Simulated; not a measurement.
# The CdS/CdSe superlattice along [001]: levels across the interface

Aim: core levels and layer-resolved states across the CdS/CdSe superlattice along [001]. Spin–orbit coupling is left out of the bands throughout.

Main program and level: unnamed code; DFT, LDA, plane-wave PAW, default files, scalar-relativistic.

## 1. The starting structure

The cell holds 16 atoms: 8 Cd, 4 S and 4 Se. Its edges and angles: a = 4.179 Å, b = 4.179 Å, c = 24.285 Å, α = 90.0°, β = 90.0°, γ = 90.0°. It derives from CdS and CdSe. How the cell was made: superlattice; lower half CdS; upper half CdSe; 8 atomic planes a side; in-plane lattice 5.9099 Å as the cubic edge; in-plane lattice (Å): 5.9099. The structure's axis is c.

## 2. Relaxing the atoms

Atoms near a foreign or missing neighbour move off the ideal sites, so they are relaxed first.

input.yaml reads:

```yaml
crystal:
  lattice:
    - [4.1789201833, 0.0, 0.0]
    - [0.0, 4.1789201833, 0.0]
    - [0.0, 0.0, 24.2853814313]
  atoms:
    - { symbol: Cd, position: [0.0, 0.0, 0.0] }
    - { symbol: S, position: [0.5, 0.0, 0.0591757829] }
    - { symbol: Cd, position: [0.5, 0.5, 0.1183515659] }
    - { symbol: S, position: [0.0, 0.5, 0.1775273488] }
    - { symbol: Cd, position: [0.0, 0.0, 0.2367031318] }
    - { symbol: S, position: [0.5, 0.0, 0.2958789147] }
    - { symbol: Cd, position: [0.5, 0.5, 0.3550546976] }
    - { symbol: S, position: [0.0, 0.5, 0.4142304806] }
    - { symbol: Cd, position: [0.0, 0.0, 0.4734062635] }
    - { symbol: Se, position: [0.5, 0.0, 0.5392304806] }
    - { symbol: Cd, position: [0.5, 0.5, 0.6050546976] }
    - { symbol: Se, position: [0.0, 0.5, 0.6708789147] }
    - { symbol: Cd, position: [0.0, 0.0, 0.7367031318] }
    - { symbol: Se, position: [0.5, 0.0, 0.8025273488] }
    - { symbol: Cd, position: [0.5, 0.5, 0.8683515659] }
    - { symbol: Se, position: [0.0, 0.5, 0.9341757829] }
kpoints:
  mp_grid: { grid: [6, 6, 1] }
scf:
  occupations: { method: fermi_dirac, width: 0.02 }
  n_extra_bands: 16
hamiltonian:
  xc: lda
  pseudopotentials: { kind: paw }
output:
  forces: true
relax:
  f_tol: 0.03
  max_steps: 40
  cell: { fix: [a, b, angles] }
```

Started as:

```console
> dft run input.yaml --threads 3 --pin off --max-ram 8192MiB --backend cpu --events-out ev --progress --plain --runs-dir out
```

Numbers of over 12 decimals in the logs are rounded to 6 here.

Log:

```text
scf.n_extra_bands = 16 over 124 filled bands (N_el = 248.0): the run solves 140 bands
Engine: dft, x86_64-unknown-linux-gnu
Pseudopotentials: kind: paw
Pseudopotential: Cd, paw, valence charge 20, recommended cutoff 420 eV (normal), Cd.paw
Pseudopotential: S, paw, valence charge 6, recommended cutoff 420 eV (normal), S.paw
Pseudopotential: Se, paw, valence charge 16, recommended cutoff 420 eV (normal), Se.paw
Functional definition: SPW92
  exchange = slater_x
  correlation = pw_c
Crystal: 16 atoms, lattice volume = 424.105 Å³
Basis set: ecut = 420 eV, 8209 PW (Γ)
Bands: 140, of which v1, the nominal top of the filled ones, is band 124 counted from 1 (123 counted from 0)
Symmetry: 8 space group operations
Space group: P-4m2 (ITA 115), of the structure as read, at distance tolerance 7.5e-5 Å
k-points: 10 of 36
Non-local potential: Cd, projectors of the file, l = 0: 3, l = 1: 2, l = 2: 2, l = 3: 1
Non-local potential: S, projectors of the file, l = 0: 2, l = 1: 2, l = 2: 2
Non-local potential: Se, projectors of the file, l = 0: 2, l = 1: 2, l = 2: 3, l = 3: 1
PAW form: soft (Blöchl's): semilocal exchange-correlation on the pseudo side does not see the compensation charge
PAW frozen core: Cd, regenerated for the run's functional, and the local potential with it (the file was generated under x = pbe(κ = 0.804, μ = 0.219515), c = pbe(β = 0.066725))
PAW frozen core: S, regenerated for the run's functional, and the local potential with it (the file was generated under x = pbe(κ = 0.804, μ = 0.219515), c = pbe(β = 0.066725))
PAW frozen core: Se, regenerated for the run's functional, and the local potential with it (the file was generated under x = pbe(κ = 0.804, μ = 0.219515), c = pbe(β = 0.066725))
PAW one-centre angular grid: Cd, 590 points (default); XC on 64 Gauss nodes
PAW one-centre angular grid: S, 110 points (default); XC on 64 Gauss nodes
PAW one-centre angular grid: Se, 590 points (default); XC on 64 Gauss nodes
Initial density: superposition of atomic densities (neutral atoms: chi_scale 0, normalization atom), corrected by the library's trained network
Initial wavefunctions: pseudopotential atomic-orbital guess
Functional: x = slater, c = lda
SCF iter   1: F=—  HF=-89963.374381 eV  |F-HF|=—  |Δ(HF+E_count)|=         —  Δρ=7.80e-3  dr2=2.54e-1  ethr=1.77e-3  ⟨swp⟩=6.0  Hψ=4863  notcnv=0
preconditioner: auto → Resta (q_TF=auto, 2.495 Å⁻¹)  ε∞=5.2  [insulator: Δε(μ)=0.409 eV  Ē_g=10.523 eV  σ=0.020 eV  W_gap=1.00  n_scr=122 (ndim 8)  ℏωp=21.6 eV  f_vac=0.171  D(μ)=0.00/eV (n_scr^D=0)  ε∞_Penn≈5.2]
SCF iter   2: F=—  HF=-89963.309831 eV  |F-HF|=—  |Δ(HF+E_count)|=   6.46e-2  Δρ=3.20e-3  dr2=4.38e-2  ethr=1.02e-4  ⟨swp⟩=2.6  Hψ=2647  notcnv=0  defer=86
SCF iter   3: F=—  HF=-89963.298527 eV  |F-HF|=—  |Δ(HF+E_count)|=   1.13e-2  Δρ=9.89e-4  dr2=4.21e-3  ethr=1.76e-5  ⟨swp⟩=2.0  Hψ=1752  notcnv=0  defer=86
SCF iter   4: F=—  HF=-89963.297972 eV  |F-HF|=—  |Δ(HF+E_count)|=   5.55e-4  Δρ=2.20e-4  dr2=3.08e-4  ethr=1.70e-6  ⟨swp⟩=2.0  Hψ=1543  notcnv=0  defer=86
SCF iter   5: F=—  HF=-89963.298046 eV  |F-HF|=—  |Δ(HF+E_count)|=   7.45e-5  Δρ=8.38e-5  dr2=4.65e-5  ethr=1.24e-7  ⟨swp⟩=2.0  Hψ=2231  notcnv=0  defer=86
SCF iter   6: F=—  HF=-89963.298680 eV  |F-HF|=—  |Δ(HF+E_count)|=   6.33e-4  Δρ=2.71e-5  dr2=5.06e-6  ethr=1.88e-8  ⟨swp⟩=2.0  Hψ=2250  notcnv=0  defer=86
SCF iter   7: F=—  HF=-89963.298680 eV  |F-HF|=—  |Δ(HF+E_count)|=   6.25e-8  Δρ=1.02e-5  dr2=4.46e-7  ethr=2.04e-9  ⟨swp⟩=2.0  Hψ=2234  notcnv=0  defer=86
SCF iter   8: F=-89963.298680 eV  HF=-89963.298680 eV  |F-HF|=2.25e-8  |Δ(HF+E_count)|=   7.32e-8  Δρ=2.87e-6  dr2=4.13e-8  ethr=4.03e-11  ⟨swp⟩=4.0  Hψ=4817  notcnv=0
SCF 1 converged in 8 iterations: F = -89963.298680 eV  dr2 = 4.13e-8
  greatest PAW one-centre occupation: 1.000 electrons in one spin orbital (limit 2), on the Cd atom at site 12 (counted from 0), in its partial waves of l = 0
relax step   1: F+E_penalty+E_count = -89963.29867984 eV  Δ(F+E_penalty+E_count) = +0.000e0 eV  max|allowed force component| = 5.699e-2 eV/Å  Δτ_max = 0.0000 Å  P = -2.390 GPa  Ω = 424.105 Å³  fix = [a, b, alpha, beta, gamma]  reactions: a -2.155, b -2.155 GPa  (8 SCF iters, dr2 threshold 1.00e-7 eV, accepted)
Crystal: 16 atoms, lattice volume = 405.492 Å³
Basis set: ecut = 420 eV, 7845 PW (Γ)
Initial density: handed on by an earlier stage of this run
Initial wavefunctions: those handed on with the density
iter 1 solved again at ethr=5.18e-5 eV; its pass at ethr=3.10e-3 eV (dr2=1.28e-1 eV) is discarded
SCF iter   1: F=—  HF=-89963.466557 eV  |F-HF|=—  |Δ(HF+E_count)|=         —  Δρ=3.18e-3  dr2=1.29e-1  ethr=5.18e-5  ⟨swp⟩=3.0  Hψ=7501  notcnv=0
preconditioner: auto → Resta (q_TF=auto, 2.514 Å⁻¹)  ε∞=5.2  [insulator: Δε(μ)=0.456 eV  Ē_g=10.797 eV  σ=0.020 eV  W_gap=1.00  n_scr=114 (ndim 8)  ℏωp=22.1 eV  f_vac=0.143  D(μ)=0.00/eV (n_scr^D=0)  ε∞_Penn≈5.2]
SCF iter   2: F=—  HF=-89963.445635 eV  |F-HF|=—  |Δ(HF+E_count)|=   2.09e-2  Δρ=1.64e-3  dr2=1.62e-2  ethr=5.18e-5  ⟨swp⟩=3.1  Hψ=1862  notcnv=0  defer=3
SCF iter   3: F=—  HF=-89963.442207 eV  |F-HF|=—  |Δ(HF+E_count)|=   3.43e-3  Δρ=5.36e-4  dr2=1.49e-3  ethr=6.54e-6  ⟨swp⟩=2.1  Hψ=2843  notcnv=0  defer=87
SCF iter   4: F=—  HF=-89963.442566 eV  |F-HF|=—  |Δ(HF+E_count)|=   3.59e-4  Δρ=1.34e-4  dr2=1.07e-4  ethr=6.00e-7  ⟨swp⟩=2.1  Hψ=2304  notcnv=0  defer=92
SCF iter   5: F=—  HF=-89963.442524 eV  |F-HF|=—  |Δ(HF+E_count)|=   4.18e-5  Δρ=5.84e-5  dr2=1.30e-5  ethr=4.30e-8  ⟨swp⟩=2.0  Hψ=2544  notcnv=0  defer=92
SCF iter   6: F=-89963.442527 eV  HF=-89963.442527 eV  |F-HF|=3.01e-7  |Δ(HF+E_count)|=   2.99e-6  Δρ=1.87e-5  dr2=1.45e-6  ethr=6.45e-10  ⟨swp⟩=5.0  Hψ=5445  notcnv=0
SCF 2 converged in 6 iterations: F = -89963.442527 eV  dr2 = 1.45e-6
  greatest PAW one-centre occupation: 1.000 electrons in one spin orbital (limit 2), on the Cd atom at site 14 (counted from 0), in its partial waves of l = 0
relax step   2: F+E_penalty+E_count = -89963.44252743 eV  Δ(F+E_penalty+E_count) = -1.438e-1 eV  max|allowed force component| = 1.217e-1 eV/Å  Δτ_max = 0.0524 Å  P = +0.205 GPa  Ω = 405.492 Å³  energy of the carried Pulay correction = +2.386e-3 eV  fix = [a, b, alpha, beta, gamma]  reactions: a +0.101, b +0.101 GPa  (6 SCF iters, dr2 threshold 1.60e-6 eV, accepted)
Crystal: 16 atoms, lattice volume = 407.489 Å³
Basis set: ecut = 420 eV, 7853 PW (Γ)
iter 1 solved again at ethr=1.06e-5 eV; its pass at ethr=3.10e-3 eV (dr2=2.63e-2 eV) is discarded
SCF iter   1: F=—  HF=-89963.459455 eV  |F-HF|=—  |Δ(HF+E_count)|=         —  Δρ=3.04e-3  dr2=2.61e-2  ethr=1.06e-5  ⟨swp⟩=2.5  Hψ=6210  notcnv=0
preconditioner: auto → Resta (q_TF=auto, 2.512 Å⁻¹)  ε∞=5.2  [insulator: Δε(μ)=0.587 eV  Ē_g=10.768 eV  σ=0.020 eV  W_gap=1.00  n_scr=114 (ndim 8)  ℏωp=22.1 eV  f_vac=0.150  D(μ)=0.00/eV (n_scr^D=0)  ε∞_Penn≈5.2]
SCF iter   2: F=—  HF=-89963.451852 eV  |F-HF|=—  |Δ(HF+E_count)|=   7.60e-3  Δρ=1.46e-3  dr2=4.73e-3  ethr=1.05e-5  ⟨swp⟩=2.1  Hψ=2381  notcnv=0
SCF iter   3: F=—  HF=-89963.450550 eV  |F-HF|=—  |Δ(HF+E_count)|=   1.30e-3  Δρ=2.33e-4  dr2=1.87e-4  ethr=1.91e-6  ⟨swp⟩=2.1  Hψ=2380  notcnv=0
SCF iter   4: F=—  HF=-89963.451145 eV  |F-HF|=—  |Δ(HF+E_count)|=   5.95e-4  Δρ=7.29e-5  dr2=2.60e-5  ethr=7.54e-8  ⟨swp⟩=2.0  Hψ=2553  notcnv=0
SCF iter   5: F=—  HF=-89963.451136 eV  |F-HF|=—  |Δ(HF+E_count)|=   8.88e-6  Δρ=2.45e-5  dr2=3.23e-6  ethr=1.05e-8  ⟨swp⟩=2.0  Hψ=2540  notcnv=0
SCF iter   6: F=-89963.451135 eV  HF=-89963.451135 eV  |F-HF|=1.38e-7  |Δ(HF+E_count)|=   4.59e-7  Δρ=9.04e-6  dr2=5.62e-7  ethr=3.73e-10  ⟨swp⟩=4.0  Hψ=5141  notcnv=0
SCF 3 converged in 6 iterations: F = -89963.451135 eV  dr2 = 5.62e-7
relax step   3: F+E_penalty+E_count = -89963.45113508 eV  Δ(F+E_penalty+E_count) = -8.608e-3 eV  max|allowed force component| = 1.073e-2 eV/Å  Δτ_max = 0.0589 Å  P = -0.115 GPa  Ω = 407.489 Å³  energy of the carried Pulay correction = +2.125e-3 eV  fix = [a, b, alpha, beta, gamma]  reactions: a -0.171, b -0.171 GPa  (6 SCF iters, dr2 threshold 9.26e-7 eV, accepted)
Initial wavefunctions: pseudopotential atomic-orbital guess (no wavefunctions were taken with the density)
iter 1 solved again at ethr=8.20e-8 eV; its pass at ethr=3.10e-3 eV (dr2=2.03e-4 eV) is discarded
SCF iter   1: F=—  HF=-89963.448526 eV  |F-HF|=—  |Δ(HF+E_count)|=         —  Δρ=6.40e-5  dr2=3.02e-6  ethr=8.20e-8  ⟨swp⟩=3.0  Hψ=8586  notcnv=0
preconditioner: auto → Resta (q_TF=auto, 2.512 Å⁻¹)  ε∞=5.2  [insulator: Δε(μ)=0.571 eV  Ē_g=10.768 eV  σ=0.020 eV  W_gap=1.00  n_scr=114 (ndim 8)  ℏωp=22.1 eV  f_vac=0.150  D(μ)=0.00/eV (n_scr^D=0)  ε∞_Penn≈5.2]
SCF iter   2: F=—  HF=-89963.448843 eV  |F-HF|=—  |Δ(HF+E_count)|=   3.17e-4  Δρ=3.16e-5  dr2=9.50e-7  ethr=1.22e-9  ⟨swp⟩=2.0  Hψ=2589  notcnv=0
SCF iter   3: F=—  HF=-89963.448843 eV  |F-HF|=—  |Δ(HF+E_count)|=   1.47e-7  Δρ=9.31e-6  dr2=1.35e-7  ethr=3.83e-10  ⟨swp⟩=1.0  Hψ=1400  notcnv=0
SCF iter   4: F=—  HF=-89963.448843 eV  |F-HF|=—  |Δ(HF+E_count)|=   9.46e-9  Δρ=1.58e-6  dr2=1.34e-8  ethr=5.44e-11  ⟨swp⟩=2.2  Hψ=2191  notcnv=0
SCF iter   5: F=—  HF=-89963.448843 eV  |F-HF|=—  |Δ(HF+E_count)|=   1.86e-9  Δρ=7.15e-7  dr2=3.23e-9  ethr=5.40e-12  ⟨swp⟩=2.1  Hψ=2432  notcnv=0
SCF iter   6: F=-89963.448843 eV  HF=-89963.448843 eV  |F-HF|=7.28e-11  |Δ(HF+E_count)|=  4.37e-11  Δρ=1.41e-7  dr2=1.12e-10  ethr=1.00e-12  ⟨swp⟩=2.6  Hψ=5126  notcnv=0
SCF 4 converged in 6 iterations: F = -89963.448843 eV  dr2 = 1.12e-10
relax step   4: F+E_penalty+E_count = -89963.44884313 eV  Δ(F+E_penalty+E_count) = +2.292e-3 eV  max|allowed force component| = 1.087e-2 eV/Å  Δτ_max = 0.0000 Å  P = -0.114 GPa  Ω = 407.489 Å³  fix = [a, b, alpha, beta, gamma]  reactions: a -0.169, b -0.169 GPa  stress off target by 2.40e-3 GPa on what of the cell is left free  SCF on the basis re-selected at this cell (its energy is not comparable with the rows above)  (6 SCF iters)
basis re-selected at this cell: Δ(F+E_penalty+E_count) = +2.292e-3 eV, ΔP = +0.001 GPa vs the last step (what re-selecting the basis moved, of the pressure what is left beyond the Pulay correction that the steps carried, after the strain that the cell walked since its last selection, with what the two solves' SCF thresholds leave and, on support functions, any second-order correction that the steps lacked; it is no measure of the basis error at this ecutwfc). The dense FFT grid was sized anew with the basis: this SCF ran on 30×30×160 points, the steps before it on 30×30×180, so part of this shift can come from that change (see relax.cell in the input reference). [rest of the remark cut]
SCF converged after 6 iterations
Free energy (F): -89963.448843 eV
Harris-Foulkes:  -89963.448843 eV  (|F-HF|=7.28e-11)
Internal energy: -89963.448843 eV  (E = F + TS)
E sigma→0 (E₀):  -89963.448843 eV
Entropy (-TS):   -0.000000 eV (-0.000 meV/atom)
Fermi energy:    7.847432 eV
--- Per-component energies (eV) ---
  E_band       = -5556.222284
  E_kinetic    = 4951.736775
  E_local      = -44759.224278  (includes V_loc(G=0)·N_el)
  E_nonlocal   = -1912.183677
  E_hartree    = 21089.637372
  E_xc         = -2205.099123
  E_vxc        = -2518.174694  (∫ρ·V_xc dr)
  E_paw        = -41162.007358  (= ΣΔE_a)
  E_vpaw       = -3497.649850  (= ΣTr[D̂ρ^β])
  E_aug_tail   = -0.002225  (compensation charges beyond the density's cutoff)
  E_ewald      = -25981.921120
  E_core_change = 15.614790  (= ΣΔE_core)
  E_smearing   = -0.000000  (= −TS)
  E_closure    = 0.000000  (closes the sum)
  Σ components = -89963.448843   (vs F -89963.448843, Δ=0.00e0)
--- Forces (eV/Å), atoms counted from 1 ---
  atom   1  Cd    -0.00000000     0.00000000    -0.01087116
  atom   2  S      0.00000000    -0.00000000    -0.00979999
  atom   3  Cd    -0.00000000     0.00000000     0.00291961
  atom   4  S      0.00000000    -0.00000000     0.00284886
  atom   5  Cd    -0.00000000     0.00000000     0.00000000
  atom   6  S      0.00000000    -0.00000000    -0.00284886
  atom   7  Cd    -0.00000000     0.00000000    -0.00291961
  atom   8  S      0.00000000    -0.00000000     0.00979999
  atom   9  Cd    -0.00000000     0.00000000     0.01087116
  atom  10  Se     0.00000000    -0.00000000     0.00941706
  atom  11  Cd    -0.00000000     0.00000000    -0.00344758
  atom  12  Se     0.00000000    -0.00000000    -0.00358894
  atom  13  Cd    -0.00000000     0.00000000     0.00000000
  atom  14  Se     0.00000000    -0.00000000     0.00358894
  atom  15  Cd    -0.00000000     0.00000000     0.00344758
  atom  16  Se     0.00000000    -0.00000000    -0.00941706
  max |Σ_I F_I| component: 9.71e-17 eV/Å
--- Stress (GPa, compression-positive) ---
       -0.169358       0.000000       0.000000
        0.000000      -0.169358      -0.000000
        0.000000      -0.000000      -0.002399
  P = ⅓ Tr σ = -0.1137 GPa (-1.137 kbar)
--- Relaxed structure (3 steps of the walk, 3 accepted, 1 SCFs on fresh bases) ---
  F+E_penalty+E_count = -89963.44884313 eV   max|allowed force component| = 1.087e-2 eV/Å   (the final SCF, on the basis selected at the relaxed cell)
  cell:  # Å, volume = 407.4890 Å³
    - [4.1789201833, 0.0, 0]
    - [0.0, 4.1789201833, 0.0]
    - [0, 0.0, 23.333921]
  atoms:
    - { symbol: Cd, position: [0, 0.0, 0.000265865] }
    - { symbol: S, position: [0.5, 0.0, 0.059527] }
    - { symbol: Cd, position: [0.5, 0.5, 0.118627] }
    - { symbol: S, position: [0, 0.5, 0.177648] }
    - { symbol: Cd, position: [0, 0.0, 0.236703] }
    - { symbol: S, position: [0.5, 0.0, 0.295758] }
    - { symbol: Cd, position: [0.5, 0.5, 0.354779] }
    - { symbol: S, position: [0, 0.5, 0.413880] }
    - { symbol: Cd, position: [0, 0.0, 0.473140] }
    - { symbol: Se, position: [0.5, 0.0, 0.538961] }
    - { symbol: Cd, position: [0.5, 0.5, 0.604832] }
    - { symbol: Se, position: [0, 0.5, 0.670786] }
    - { symbol: Cd, position: [0, 0.0, 0.736703] }
    - { symbol: Se, position: [0.5, 0.0, 0.802620] }
    - { symbol: Cd, position: [0.5, 0.5, 0.868574] }
    - { symbol: Se, position: [0, 0.5, 0.934446] }
```

Elapsed: 66 s, on 3 threads of Intel Xeon at 2.80GHz (Skylake/Cascade Lake), shared host; peak memory 1.4 GiB.

Relaxation path:

```csv
step,energy less that of the first step (eV),largest force component (eV/Å),pressure (GPa),volume (Å³)
1,0.0000,0.0570,-2.39,424.10
2,-0.1438,0.1217,0.21,405.49
3,-0.1525,0.0107,-0.11,407.49
4*,-0.1502,0.0109,-0.11,407.49
```

Relaxation steps marked * repeat the geometry before them on a plane-wave basis chosen anew for their cell, so energy and pressure can jump there.

The run keeps the 8 symmetry operations that it works with, so distortions that break them were not tested.

| cell as run | before | after | change |
| --- | --- | --- | --- |
| a (Å) | 4.179 | 4.179 | +0.0 % |
| b (Å) | 4.179 | 4.179 | +0.0 % |
| c (Å) | 24.285 | 23.334 | -3.9 % |
| volume (Å³/atom) | 26.51 | 25.47 | -3.9 % |

Numbers from this step:

| Item | Value |
| --- | --- |
| free energy | -89963.4488 eV |
| Fermi energy | 7.847 eV |
| gap by band count | 0.5707 eV |
| symmetry operations | 8 |
| pressure | -0.1137 GPa |

The relaxation ends with a largest force component of 0.011 eV/Å.

[end of part 1 of 3]

[Logs are printed without paths, hosts, clocks, repeated set-up lines and the standing remarks that a program may print on its own settings, such as how far it seeks lower states.]

[Hosts, paths, dates, database ids (printed as entryN), source tags and the programs' standing remarks are cut or masked in the printed files.]

[Maps of the electrostatic potential energy from the program leave out the sawtooth potential of an applied field or a dipole correction, so their vacuum need not be flat; work functions include it.]
